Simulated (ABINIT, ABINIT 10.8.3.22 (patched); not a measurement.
## TaAgO3 (Pm-3m): changed settings of a GW run in ABINIT

What do changed inputs do to GW on TaAgO3 (Pm-3m)?

Method: PBEsol and many-body steps on it, plane waves, in ABINIT 10.8.3.22 (patched build).

## Step 1: The starting structure

Symmetry: Pm-3m, No. 221, cubic system. The conventional cell has a = 3.999 Å, b = 3.999 Å, c = 3.999 Å, α = 90.00°, β = 90.00°, γ = 90.00°. Nearest to Ta lie 6 O at 2.00 Å. Ag has 12 O at 2.83 Å nearest. O has 2 Ta at 2.00 Å nearest. Farther neighbours and most contacts between anions are not listed.

As a file:

```cif
data_structure
_symmetry_space_group_name_H-M 'Pm-3m'
_symmetry_Int_Tables_number 221
_cell_length_a 3.9994
_cell_length_b 3.9994
_cell_length_c 3.9994
_cell_angle_alpha 90.000
_cell_angle_beta 90.000
_cell_angle_gamma 90.000
_cell_volume 63.97
loop_
_atom_site_label
_atom_site_type_symbol
_atom_site_symmetry_multiplicity
_atom_site_Wyckoff_symbol
_atom_site_fract_x
_atom_site_fract_y
_atom_site_fract_z
_atom_site_occupancy
Ta1 Ta 1 a 0.00000 0.00000 0.00000 1
Ag1 Ag 1 b 0.50000 0.50000 0.50000 1
O1 O 3 d 0.00000 0.00000 0.50000 1
```

The cell and positions are those that the Materials Project relaxed with its own functionals (PBE, PBE+U or r2SCAN), kept fixed. Spin-orbit coupling is left out unless a step names it.

## Step 2: Screening, 2×2×2 mesh, 67 bands, screening to 114.3 eV

This step: ABINIT 10.8.3.22 (patched build); RPA screening on PBEsol, plane waves, norm-conserving pseudopotentials.

The RPA dielectric matrix is built and inverted for each q.

Input file run.abi:

```
acell 3*1.0 Angstrom
rprim 
  3.999370000000 0.000000000000 0.000000000000
  0.000000000000 3.999370000000 0.000000000000
  0.000000000000 0.000000000000 3.999370000000
ntypat 3
znucl 73 47 8
natom 5
typat 1 2 3 3 3
xred 
  0.000000000000 0.000000000000 0.000000000000
  0.500000000000 0.500000000000 0.500000000000
  0.000000000000 0.000000000000 0.500000000000
  0.000000000000 0.500000000000 0.000000000000
  0.500000000000 0.000000000000 0.000000000000
pp_dirpath "pseudos"
pseudos "Ta.upf, Ag.upf, O.upf"
ecut 37
ngkpt 2 2 2
nshiftk 1
shiftk 0 0 0
kptopt 1
chksymbreak 0
istwfk *1
occopt 1
irdwfk 1
optdriver 3
nband 67
ecuteps 4.2
inclvkb 2
awtr 1
symchi 1
indata_prefix "in"
outdata_prefix "out"
tmpdata_prefix "tmp"
```

Command:

```sh
abinit run.abi > log
```

The program printed:

```text
.Version 10.8.3.22 of ABINIT. v10.8.2 released Aug 2026.

 Symmetries : space group Pm -3 m (#221); Bravais cP (primitive cubic)
[... echo of the input left out ...]
== DATASET  1 ==================================================================
-   mpi_nproc: 1, omp_nthreads: -1 (-1 if OMP is not activated)

--- !DatasetInfo
iteration_state: {dtset: 1, }
dimensions: {natom: 5, nkpt: 4, mband: 67, nsppol: 1, nspinor: 1, nspden: 1, mpw: 4697, }
cutoff_energies: {ecut:  37.0, pawecutdg:  -1.0, }
electrons: {nelect:   5.00000000E+01, charge:   0.00000000E+00, occopt:   1.00000000E+00, tsmear:   1.00000000E-02, }

 SCREENING: Calculation of the susceptibility and dielectric matrices

 Based on a program developped by R.W. Godby, V. Olevano, G. Onida, and L. Reining.
 Incorporated in ABINIT by V. Olevano, G.-M. Rignanese, and M. Torrent.
.Using double precision arithmetic ; gwpc =  8

[... cell and pseudopotentials left out ...]
--------------------------------------------------------------------------------

 ==== K-mesh for the wavefunctions ====
 Number of points in the irreducible wedge :     4
[... list of points left out ...]
 Together with 48 symmetry operations and time-reversal symmetry
 yields     8 points in the full Brillouin Zone.

 ==== Q-mesh for the screening function ====
 Number of points in the irreducible wedge :     4
[... list of points left out ...]
 Together with 48 symmetry operations and time-reversal symmetry
 yields     8 points in the full Brillouin Zone.

 setmesh: FFT mesh size selected  =    27x   27x   27
          total number of points  =        19683

 vcoul_init : cutoff-mode = AUXILIARY_FUNCTION
 q-points for optical limit:   1
     1)      0.000010    0.000020    0.000030

- screening: taking advantage of time-reversal symmetry
- Maximum band index for partially occupied states nbvw = 25
- Remaining bands to be divided among processors   nbcw = 42
- Number of bands treated by each node ~42

 Number of electrons calculated from density =   50.0000; Expected =   50.0000
 average of density, n =  0.115824
 r_s =    1.2726
 omega_plasma =   32.8288 [eV]

 calculating chi0 at frequencies [eV] :
  1    0.000000E+00    0.000000E+00
  2    0.000000E+00    3.282879E+01

--------------------------------------------------------------------------------
  q-point number  1        q = ( 0.000000, 0.000000, 0.000000) [r.l.u.]
--------------------------------------------------------------------------------
[... chi0 elements left out ...]
 For q-point:  0.000010 0.000020 0.000030
  dielectric constant =  11.6432
  dielectric constant without local fields =  12.1938

  Average fulfillment of the sum rule on Im[epsilon] for q-point    1 :     36.77  [%]
[... wings left out ...]
  q-point number  2        q = ( 0.500000, 0.000000, 0.000000) [r.l.u.]
--------------------------------------------------------------------------------
[... chi0 elements left out ...]
  Average fulfillment of the sum rule on Im[epsilon] for q-point    2 :     47.50  [%]

 [... 2 further q-points ...]
```

Run time: 23 s. Hardware: 1 MPI rank of Arm Neoverse V1, shared host; peak memory 0.26 GiB.

Numbers from this step:

- ε∞ with local fields, on this mesh, along the program's q direction: 11.64
- the same without local fields: 12.19
- plasma frequency: 32.83 eV
- plane waves in the screening matrix: 179

Local fields lower ε∞ by 5 %. On a Γ-centred mesh this coarse the value itself is usually too large, while a short band sum pulls it down.

## Step 3: Base

The self-energy is evaluated for the states that the input lists, and the levels follow from it, in one-shot runs by the linearised quasiparticle equation.

This step: G0W0 on PBEsol, plane waves, norm-conserving pseudopotentials.

Changes to run.abi since step 2:

```diff
@@ -26,8 +26,19 @@
 irdwfk 1
-optdriver 3
+optdriver 4
 nband 67
+gwcalctyp 0
+ecutsigx 37
+symsigma 1
+nkptgw 3
+kptgw 
+  0.5000000000 0.5000000000 0.0000000000
+  0.0000000000 0.0000000000 0.0000000000
+  0.5000000000 0.0000000000 0.0000000000
+bdgw 
+  23 27
+  23 29
+  24 28
 ecuteps 4.2
-inclvkb 2
-awtr 1
-symchi 1
+irdscr 1
+ppmodel 1
 indata_prefix "in"
```

Command:

```sh
abinit run.abi > log
```

The program printed:

```text
.Version 10.8.3.22 of ABINIT. v10.8.2 released Aug 2026.

 Symmetries : space group Pm -3 m (#221); Bravais cP (primitive cubic)
[... echo of the input left out ...]
== DATASET  1 ==================================================================
-   mpi_nproc: 1, omp_nthreads: -1 (-1 if OMP is not activated)

--- !DatasetInfo
iteration_state: {dtset: 1, }
dimensions: {natom: 5, nkpt: 4, mband: 67, nsppol: 1, nspinor: 1, nspden: 1, mpw: 4697, }
cutoff_energies: {ecut:  37.0, pawecutdg:  -1.0, }
electrons: {nelect:   5.00000000E+01, charge:   0.00000000E+00, occopt:   1.00000000E+00, tsmear:   1.00000000E-02, }

 SIGMA: Calculation of the GW corrections

 Based on a program developped by R.W. Godby, V. Olevano, G. Onida, and L. Reining.
 Incorporated in ABINIT by V. Olevano, G.-M. Rignanese, and M. Torrent.
.Using double precision arithmetic ; gwpc =  8

[... cell and pseudopotentials left out ...]
--------------------------------------------------------------------------------

 ==== K-mesh for the wavefunctions ====
 Number of points in the irreducible wedge :     4
[... list of points left out ...]
 Together with 48 symmetry operations and time-reversal symmetry
 yields     8 points in the full Brillouin Zone.

 ==== Q-mesh for screening function ====
 Number of points in the irreducible wedge :     4
[... list of points left out ...]
 Together with 48 symmetry operations and time-reversal symmetry
 yields     8 points in the full Brillouin Zone.

 vcoul_init : cutoff-mode = AUXILIARY_FUNCTION
 q-points for optical limit:   1
     1)      0.000010    0.000020    0.000030
 setmesh: FFT mesh size selected  =    45x   45x   45
          total number of points  =        91125

 Number of electrons calculated from density =   50.0000; Expected =   50.0000
 average of density, n =  0.115824
 r_s =    1.2726
 omega_plasma =   32.8288 [eV]

 === KS Band Gaps ===
  >>>> For spin  1
   Minimum direct gap =   2.1713 [eV], located at k-point      :   0.5000  0.0000  0.0000
   Fundamental gap    =   1.5877 [eV], Top of valence bands at :   0.5000  0.5000  0.0000
                                       Bottom of conduction at :   0.0000  0.0000  0.0000
 SIGMA fundamental parameters:
 PLASMON POLE MODEL  1
 number of plane-waves for SigmaX                 4697
 number of plane-waves for SigmaC and W            179
 number of plane-waves for wavefunctions          4697
 number of bands                                    67
 number of independent spin polarizations            1
 number of spinorial components                      1
 number of k-points in IBZ                           4
 number of q-points in IBZ                           4
 number of symmetry operations                      48
 number of k-points in BZ                            8
 number of q-points in BZ                            8
 number of frequencies for dSigma/dE                 9
 frequency step for dSigma/dE [eV]                0.25
 number of omega for Sigma on real axis              0
 max omega for Sigma on real axis  [eV]           0.00
 zcut for avoiding poles [eV]                     0.10

 EPSILON^-1 parameters (SCR file):
 dimension of the eps^-1 matrix on file            179
 dimension of the eps^-1 matrix used               179
 number of plane-waves for wavefunctions          4697
 number of bands                                    67
 number of q-points in IBZ                           4
 number of frequencies                               2
 number of real frequencies                          1
 number of imag frequencies                          1

 matrix elements of self-energy operator (all in [eV])

 Perturbative Calculation

--- !SelfEnergy_ee
iteration_state: {dtset: 1, }
kpoint     : [   0.500,    0.500,    0.000, ]
spin       : 1
KS_gap     :    4.691
QP_gap     :    6.270
Delta_QP_KS:    1.579
data: !SigmaeeData |
     Band     E0 <VxcDFT>   SigX SigC(E0)      Z dSigC/dE  Sig(E)    E-E0       E
       23   5.502 -23.721 -29.563   5.560   0.795  -0.257 -23.945  -0.224   5.278
       24   5.502 -23.721 -29.563   5.560   0.795  -0.257 -23.945  -0.224   5.278
       25   6.058 -21.399 -26.342   5.356   0.775  -0.290 -21.079   0.321   6.378
       26  10.749 -17.780 -11.510  -3.901   0.802  -0.247 -15.881   1.900  12.648
       27  10.749 -17.780 -11.510  -3.901   0.802  -0.247 -15.881   1.900  12.648

--- !SelfEnergy_ee
iteration_state: {dtset: 1, }
kpoint     : [   0.000,    0.000,    0.000, ]
spin       : 1
KS_gap     :    2.709
QP_gap     :    3.415
Delta_QP_KS:    0.706
data: !SigmaeeData |
     Band     E0 <VxcDFT>   SigX SigC(E0)      Z dSigC/dE  Sig(E)    E-E0       E
       23   4.936 -20.181 -25.375   5.573   0.774  -0.292 -19.887   0.293   5.230
[...]
--- !SelfEnergy_ee
iteration_state: {dtset: 1, }
kpoint     : [   0.500,    0.000,    0.000, ]
spin       : 1
KS_gap     :    2.171
QP_gap     :    3.828
Delta_QP_KS:    1.656
data: !SigmaeeData |
     Band     E0 <VxcDFT>   SigX SigC(E0)      Z dSigC/dE  Sig(E)    E-E0       E
[...]
26   8.058 -14.934  -8.814  -4.121   0.828  -0.208 -13.280   1.654   9.712
       27  10.688 -17.776 -11.640  -3.796   0.801  -0.248 -15.902   1.874  12.562
       28  10.688 -17.776 -11.640  -3.796   0.801  -0.248 -15.902   1.874  12.562

== END DATASET(S) ==============================================================
================================================================================

 -outvars: echo values of variables after computation  --------
           etotal      0.0000000000E+00
            nband          67
             nkpt           4
          spgroup         221
 [... the other variables as echoed above ...]

 Calculation completed.
```

Wall time 16 s (1 MPI rank); peak memory 0.28 GiB.

Numbers from this step:

| Item | Value |
| --- | --- |
| G0W0 gap on the points computed | 2.267 eV |
| starting gap on the mesh | 1.588 eV |
| k of the valence top | 0.5, 0.5, 0 |
| k of the conduction bottom | 0, 0, 0 |
| Z at the valence top | 0.775 |
| Z at the conduction bottom | 0.835 |
| least direct G0W0 gap on the computed points | 3.415 eV |

The gap on the mesh goes from 1.59 eV to 2.27 eV, a correction of +0.68 eV.

## Step 4: Smaller part of the screening matrix

Changes to run.abi since step 3:

```diff
@@ -40,3 +40,3 @@
   24 28
-ecuteps 4.2
+ecuteps 1.1
 irdscr 1
```

Command:

```sh
abinit run.abi > log
```

The program printed:

```text
.Version 10.8.3.22 of ABINIT. v10.8.2 released Aug 2026.

 Symmetries : space group Pm -3 m (#221); Bravais cP (primitive cubic)
[... echo of the input left out ...]
== DATASET  1 ==================================================================
-   mpi_nproc: 1, omp_nthreads: -1 (-1 if OMP is not activated)

--- !DatasetInfo
iteration_state: {dtset: 1, }
dimensions: {natom: 5, nkpt: 4, mband: 67, nsppol: 1, nspinor: 1, nspden: 1, mpw: 4697, }
cutoff_energies: {ecut:  37.0, pawecutdg:  -1.0, }
electrons: {nelect:   5.00000000E+01, charge:   0.00000000E+00, occopt:   1.00000000E+00, tsmear:   1.00000000E-02, }

 SIGMA: Calculation of the GW corrections

 Based on a program developped by R.W. Godby, V. Olevano, G. Onida, and L. Reining.
 Incorporated in ABINIT by V. Olevano, G.-M. Rignanese, and M. Torrent.
.Using double precision arithmetic ; gwpc =  8

[... cell and pseudopotentials left out ...]
--------------------------------------------------------------------------------

 ==== K-mesh for the wavefunctions ====
 Number of points in the irreducible wedge :     4
[... list of points left out ...]
 Together with 48 symmetry operations and time-reversal symmetry
 yields     8 points in the full Brillouin Zone.

 ==== Q-mesh for screening function ====
 Number of points in the irreducible wedge :     4
[... list of points left out ...]
 Together with 48 symmetry operations and time-reversal symmetry
 yields     8 points in the full Brillouin Zone.

 vcoul_init : cutoff-mode = AUXILIARY_FUNCTION
 q-points for optical limit:   1
     1)      0.000010    0.000020    0.000030
 setmesh: FFT mesh size selected  =    45x   45x   45
          total number of points  =        91125

 Number of electrons calculated from density =   50.0000; Expected =   50.0000
[...]
number of plane-waves for wavefunctions          4697
 number of bands                                    67
 number of q-points in IBZ                           4
 number of frequencies                               2
 number of real frequencies                          1
 number of imag frequencies                          1

 matrix elements of self-energy operator (all in [eV])

 Perturbative Calculation

--- !SelfEnergy_ee
iteration_state: {dtset: 1, }
kpoint     : [   0.500,    0.500,    0.000, ]
spin       : 1
KS_gap     :    4.691
QP_gap     :    6.933
Delta_QP_KS:    2.241
data: !SigmaeeData |
     Band     E0 <VxcDFT>   SigX SigC(E0)      Z dSigC/dE  Sig(E)    E-E0       E
       23   5.502 -23.721 -29.563   4.646   0.825  -0.213 -24.708  -0.986   4.515
       24   5.502 -23.721 -29.563   4.646   0.825  -0.213 -24.708  -0.986   4.515
       25   6.058 -21.399 -26.342   4.405   0.819  -0.220 -21.840  -0.441   5.617
[...]
--- !SelfEnergy_ee
iteration_state: {dtset: 1, }
kpoint     : [   0.000,    0.000,    0.000, ]
spin       : 1
KS_gap     :    2.709
QP_gap     :    4.020
Delta_QP_KS:    1.311
data: !SigmaeeData |
     Band     E0 <VxcDFT>   SigX SigC(E0)      Z dSigC/dE  Sig(E)    E-E0       E
[...]
--- !SelfEnergy_ee
iteration_state: {dtset: 1, }
kpoint     : [   0.500,    0.000,    0.000, ]
spin       : 1
KS_gap     :    2.171
QP_gap     :    4.609
Delta_QP_KS:    2.437
data: !SigmaeeData |
     Band     E0 <VxcDFT>   SigX SigC(E0)      Z dSigC/dE  Sig(E)    E-E0       E
[...]
27  10.688 -17.776 -11.640  -3.995   0.823  -0.215 -16.014   1.762  12.449
       28  10.688 -17.776 -11.640  -3.995   0.823  -0.215 -16.014   1.762  12.449

== END DATASET(S) ==============================================================
================================================================================

 -outvars: echo values of variables after computation  --------
           etotal      0.0000000000E+00
            nband          67
             nkpt           4
          spgroup         221
 [... the other variables as echoed above ...]

 Calculation completed.
```

Wall time 7.3 s (1 MPI rank); peak memory 0.28 GiB.

Numbers from this step:

* G0W0 gap on the points computed: 2.874 eV
* starting gap on the mesh: 1.588 eV
* k of the valence top: 0.5, 0.5, 0
* k of the conduction bottom: 0, 0, 0
* Z at the valence top: 0.819
* Z at the conduction bottom: 0.844
* least direct G0W0 gap on the computed points: 4.019 eV

## Step 5: Side by side

Times are wall times on 1 MPI rank of Arm Neoverse V1, shared host, good to a factor of about two. A run's time includes the screening step that it read.

```csv
run,mesh,bands,screening cutoff (eV),DFT gap (eV),gap on the mesh (eV),direct (eV),ε∞ used,time
base,2×2×2,67,114.3,1.588,2.267,3.415,11.64,39 s
smaller part of the screening matrix,2×2×2,67,29.9,1.588,2.874,4.019,11.64,30 s
```

## Step 6: What came out

| Property | Result |
| --- | --- |
| base | 2.267 eV |
| smaller part of the screening matrix | 2.874 eV |
| known limits | not at the basis limit; d shell near the gap, gap tends to lie low; no spin-orbit coupling; coarse k mesh |

Smaller part of the screening matrix: +0.607 eV against base (keys changed: ecuteps). Bands and cutoff are finite, so the gap is not at the basis limit. The miss can reach some tenths of an eV and take either sign; the mesh is an error of its own. In the G0W0 runs levels were corrected at 3 k points alone, so a gap called «on the mesh» is the least over those, and an edge elsewhere would be missed. The 2×2×2 mesh is coarse for this cell, which bears on the long-range parts of exchange and screening. This is the ideal cubic cell; many perovskites, halides above all, are cubic only on average, and local tilts or off-centring can widen the gap. A d shell, filled or nearly so, lies near the gap. One-shot GW converges very slowly in bands there, not always from below, and on a semilocal start the gap tends to come out low; starts rich in exact exchange can overshoot instead. The many-body steps are scalar-relativistic: spin-orbit coupling is not in them.

[Paths, hosts, dates, memory and timing lines, banners, echoed tables and standing remarks are left out of the program output.]

[Logs are printed without paths, hosts, clocks, repeated set-up lines and the standing remarks that a program may print on its own settings, such as how far it seeks lower states.]

[Runs of the session that timed out or met a known fault of the program may be left out.]

[Hosts, paths, dates, database ids (printed as entryN), source tags and the programs' standing remarks are cut or masked in the printed files.]

[G0W0 gaps are taken among the corrected bands and points alone; a level outside them can change the order at an edge.]

[Where the unnamed code stands beside ABINIT at settings called matched, ABINIT's density can come from a denser mesh and the files from another edition; pairs whose starting gaps differed by over 0.03 eV were left out, so agreement reads better than it is.]
